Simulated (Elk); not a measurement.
# Magnetic state of FeAs (Westerveldite) from several starts

A self-consistent run ends on one state, which hangs on the start. Several orders of FeAs (Westerveldite) are started in Elk and their energies compared.

Method: PBE; all-electron APW+lo, Dirac cores, scalar-relativistic bands, in Elk 11.2.3 (patched build).

**What experiment says.**

“Non-collinear spin-density wave antiferromagnetism in FeAs” (2010, arxiv:1012.5311) reports for FeAs, MnP-type (B31) orthorhombic, by neutron powder diffraction (powder, 4 K): moment (Fe moment, simple spiral model) 0.5 ± 0.05 μB [model-dependent: simple spiral fit, indistinguishable from collinear SDW in powder data …].

Report form: the programs' logs are mostly left out.

The database entry behind the starting cell differs from later determinations by our own check (old inner coordinates), so it need not match the best structure at ambient conditions.

### 1. Starting point

The structure is orthorhombic, space group Pnma (No. 62). The conventional cell has a = 5.439 Å, b = 3.373 Å, c = 6.028 Å, α = 90.00°, β = 90.00°, γ = 90.00°. Nearest to Fe lie 6 As at 2.34 to 2.57 Å. Nearest to As lie 6 Fe at 2.34 to 2.57 Å. Farther neighbours are not listed.

### 2. Order 1, typed as ferro ++++

The parallel start comes first: it fits the smallest cell, keeps the most symmetry and shows whether parallel moments form.

The last three numbers of an atom's line are a seed field in its sphere. It points against the wanted moment and shrinks by the factor reducebf each loop.

Contents of elk.in:

```
tasks
  0

xctype
  20

rgkmax
  7.0

nempty
  8

swidth
  0.001837

reducebf
  0.5

epsengy
  1e-05

maxscl
  100

lmaxi
  3

spinpol
  .true.

sppath
  './'

avec
  10.27822039184 0.00000000000 0.00000000000
  0.00000000000 6.37404621836 0.00000000000
  0.00000000000 0.00000000000 11.39126907924

atoms
  2
  'Fe.in'
  4
  0.9900000000 0.7500000000 0.1900000000   0.000000 0.000000 -0.140000
  0.0100000000 0.2500000000 0.8100000000   0.000000 0.000000 -0.140000
  0.5100000000 0.2500000000 0.6900000000   0.000000 0.000000 -0.140000
  0.4900000000 0.7500000000 0.3100000000   0.000000 0.000000 -0.140000
  'As.in'
  4
  0.8000000000 0.7500000000 0.5800000000   0.000000 0.000000 0.000000
  0.2000000000 0.2500000000 0.4200000000   0.000000 0.000000 0.000000
  0.7000000000 0.2500000000 0.0800000000   0.000000 0.000000 0.000000
  0.3000000000 0.7500000000 0.9200000000   0.000000 0.000000 0.000000

ngridk
  8 12 6
```

Started as:

```sh
> OMP_NUM_THREADS=16 elk
```

The job ended after 18 min (16 threads of Arm Neoverse V1, shared host; peak memory 2.6 GiB).

Spin moment in the muffin-tin sphere by atom:

```
atom  spin moment in the muffin-tin sphere (μB)
 Fe1                                      0.732
 Fe2                                      0.732
 Fe3                                      0.732
 Fe4                                      0.732
 As5                                     -0.041
 As6                                     -0.041
 As7                                     -0.041
 As8                                     -0.041
```

Read from the output:

```
density of states at the Fermi level : 7.498 states/eV/cell
moment between the spheres           : -0.06318 μB
magnetization                        : 2.703 μB
final state                          : ferromagnetic
```

After 25 cycles the largest moment stands at 0.732 μB.

### 3. Order 2, typed as antiferro ++--

An opposed order shows whether the pairs that it reverses prefer unlike signs.

Changes to elk.in since step 2:

```diff
@@ -44,4 +44,4 @@
   0.0100000000 0.2500000000 0.8100000000   0.000000 0.000000 -0.140000
-  0.5100000000 0.2500000000 0.6900000000   0.000000 0.000000 -0.140000
-  0.4900000000 0.7500000000 0.3100000000   0.000000 0.000000 -0.140000
+  0.5100000000 0.2500000000 0.6900000000   0.000000 0.000000 0.140000
+  0.4900000000 0.7500000000 0.3100000000   0.000000 0.000000 0.140000
   'As.in'
```

Started as:

```sh
> OMP_NUM_THREADS=16 elk
```

Wall time 16 min (16 threads); peak memory 2.6 GiB; 4.1 h of CPU time.

Spin moment in the muffin-tin sphere by atom:

```
atom  spin moment in the muffin-tin sphere (μB)
 Fe1                                       1.03
 Fe2                                       1.03
 Fe3                                      -1.03
 Fe4                                      -1.03
 As5                                       0.00
 As6                                       0.00
 As7                                       0.00
 As8                                       0.00
```

This step gave:

- density of states at the Fermi level: 3.738 states/eV/cell
- moment between the spheres: 0 μB
- magnetization: 0 μB
- final state: antiferromagnetic

It lies 18.9 meV a seeded atom under the first start, and its largest moment is 1.03 μB against 0.732 μB.

### 4. Start 3: no spin polarisation

A run without seeds gives the energy of the state without moments.

Changes to elk.in since step 3:

```diff
@@ -15,5 +15,2 @@
 
-reducebf
-  0.5
-
 epsengy
@@ -26,5 +23,2 @@
   3
-
-spinpol
-  .true.
 
@@ -42,6 +36,6 @@
   4
-  0.9900000000 0.7500000000 0.1900000000   0.000000 0.000000 -0.140000
-  0.0100000000 0.2500000000 0.8100000000   0.000000 0.000000 -0.140000
-  0.5100000000 0.2500000000 0.6900000000   0.000000 0.000000 0.140000
-  0.4900000000 0.7500000000 0.3100000000   0.000000 0.000000 0.140000
+  0.9900000000 0.7500000000 0.1900000000   0.000000 0.000000 0.000000
+  0.0100000000 0.2500000000 0.8100000000   0.000000 0.000000 0.000000
+  0.5100000000 0.2500000000 0.6900000000   0.000000 0.000000 0.000000
+  0.4900000000 0.7500000000 0.3100000000   0.000000 0.000000 0.000000
   'As.in'
```

Started as:

```sh
> OMP_NUM_THREADS=16 elk
```

Run time: 84 s. Hardware: 16 threads; peak memory 0.87 GiB; 22 min of CPU time.

Read from the output:

| Quantity | Value |
| --- | --- |
| density of states at the Fermi level | 12.81 states/eV/cell |
| final state | non-magnetic (no spin polarisation) |

It lies 44.1 meV a seeded atom over the first start.

### 5. Ranking

These are free energies at a smearing of 0.05 eV, so its entropy term is in the differences. They are divided by the number of seeded atoms, so that cells of unlike size compare.

Orders:

```
               start        final state  typed order kept  energy over the lowest (meV a seeded atom)  largest sphere moment (μB)  net moment (μB a primitive cell)  DOS at the Fermi level (states/eV a primitive cell)  mesh matched  CPU time (s)
          ferro ++++      ferromagnetic               yes                                       18.92                      0.7321                             2.703                                                7.498           yes         16100
      antiferro ++--  antiferromagnetic               yes                                           0                       1.027                                 0                                                3.738           yes         14841
no spin polarisation       non-magnetic                 -                                       63.06                           0                                 0                                                12.81           yes          1291
```

### 6. What came out

```
lowest state found                 : antiferromagnetic (typed antiferro ++--)
largest site moment                : 1.03 μB
next state                         : ferromagnetic, 18.9 meV a seeded atom higher
energy gained by spin polarisation : 63.1 meV a seeded atom
```

In words: The lowest state found is antiferromagnetic, reached from the start antiferro ++--, with moments up to 1.03 μB. The next state costs 19 meV a seeded atom. Only 3 starts are shown; other collinear patterns, canted and longer-period orders are not. Computed site moments are spin alone, inside the muffin-tin sphere; measured ones also hold the orbital part and what lies outside the sphere, and fluctuations can lower them.

Computed beside measured:

| quantity | measured | PBE |
| --- | --- | --- |
| moment (Fe) (μB) | 0.5 | 1.03 (+105.3 %) |

Measured values from arxiv:1012.5311 (2010).

Verdict: The moment is off by +105.3 %. No cell relaxation is part of this session.

[Logs and program files are shortened in this print: banners, set-up blocks, solver, clock and traceback lines can be left out without a mark of their own.]

[Logs are printed without paths, hosts, clocks, repeated set-up lines and the standing remarks that a program may print on its own settings, such as how far it seeks lower states.]

[Hosts, paths, dates, database ids (printed as entryN), source tags and the programs' standing remarks are cut or masked in the printed files.]

[Where a cell is said to come from a database of computed structures, the database is the Materials Project.]
